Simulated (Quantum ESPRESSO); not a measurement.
## NaI: vibrational entropy S against temperature, fitted and tested on a withheld row

System: NaI, 1 Na and 1 I in the cell, space group Fm-3m. Cell as run: a = 4.429, b = 4.429, c = 4.429 Å, angles 60.0, 60.0, 60.0°, 2 atoms. From the study “NaI (Fm-3m): from the cell to the phonon bands”.

Method: DFT LDA, scalar-relativistic, plane waves, PseudoDojo norm-conserving pseudopotentials (Quantum ESPRESSO 7.5). Settings shared by all rows: cutoff 97 Ry, 8×8×8 k-mesh, fixed occupations, 4×4×4 q-mesh, acoustic sum rule “simple”, DOS mesh 12×12×12. These are harmonic frequencies at zero temperature: anharmonic shifts and linewidths and thermal expansion are left out. Spin-orbit coupling is left out, which can matter for the heavy elements here.

Harmonic thermodynamic functions per atom, summed over the density of states scaled to three modes an atom; melting is ignored.

Computed values, one withheld:

| temperature (K) | vibrational entropy S (J/mol-atom/K) |
| --- | --- |
| 0 | 0.00 |
| 50 | 9.83 |
| 100 | 22.10 |
| 200 | 37.74 |
| 300 | 47.52 |
| 400 | 54.58 |
| 500 | 60.09 |
| 600 | 64.61 |
| 700 | 68.44 |
| 800 | 71.76 |
| 900 | 74.69 |
| 1000 | ? |

Q: Choose a law, fit it, and give the withheld vibrational entropy S (temperature = 1000 K).

**Law.** At high temperature the harmonic entropy is S = 3R [ln(T/θ₀) + 1] + b/T², with kθ₀ the geometric mean of ħω, so S − 3R ln T is a straight line in 1/T² (3R = 24.943 J/(mol K), T in K). Only rows from 300 K up are used. In symbols, S − 3R ln T = c0 + c1 (10⁴/T²), with vibrational entropy S in J/mol-atom/K.

**Fit.** Least squares on 7 rows: the means are 0.0413953 for 10⁴/T² and -94.9174 for S − 3R ln T; the sums about the means are Sxx = 0.00744136 and Sxy = 0.017592. So c1 = Sxy/Sxx = 2.3641 and c0 = -94.9174 − c1 × 0.0413953 = -95.0153.

| temperature (K) | 10⁴/T² | S − 3R ln T | computed | fit | computed − fit |
| --- | --- | --- | --- | --- | --- |
| 300 | 0.11111 | -94.7517 | 47.52 | 47.519 | 0.001 |
| 400 | 0.0625 | -94.8675 | 54.58 | 54.580 | 0.000 |
| 500 | 0.04 | -94.9235 | 60.09 | 60.093 | -0.003 |
| 600 | 0.027778 | -94.9512 | 64.61 | 64.612 | -0.002 |
| 700 | 0.020408 | -94.9662 | 68.44 | 68.439 | 0.001 |
| 800 | 0.015625 | -94.9769 | 71.76 | 71.759 | 0.001 |
| 900 | 0.012346 | -94.9849 | 74.69 | 74.689 | 0.001 |

The intercept is 3R (1 − ln θ₀), so θ₀ = exp(1 − c0/3R) = 123 K, or 85.2 cm⁻¹.

**Prediction.** At temperature = 1000 K, 10⁴/T² = 0.01, the fit gives S − 3R ln T = -94.9917, so the law predicts 77.311 J/mol-atom/K. The computed value is 77.31 J/mol-atom/K, within one unit of its last digit of the prediction. The row lies beyond the fitted rows, so this is an extrapolation.

Wall times in the study that this comes from, which may hold more runs than are used here (LDA, NaI, 2 atoms, k-mesh 8×8×8, cutoff 97 Ry), on shared hosts:

| program | run | q-mesh | hardware | wall time |
| --- | --- | --- | --- | --- |
| Quantum ESPRESSO's pw.x | SCF | – | 4 MPI ranks of Intel Xeon at 2.70GHz | 12 s |
| Quantum ESPRESSO's ph.x | phonons by linear response | 4×4×4 | 4 MPI ranks of Intel Xeon at 2.70GHz | 82 min |
| Quantum ESPRESSO's matdyn.x | phonon density of states | 4×4×4 | 1 thread of Intel Xeon at 2.70GHz | 4.1 s |

Each time is that of one step. Some steps read the files of earlier runs, which need not all be listed here.

[Hosts, paths, dates, database ids (printed as entryN), source tags and the programs' standing remarks are cut or masked in the printed files.]
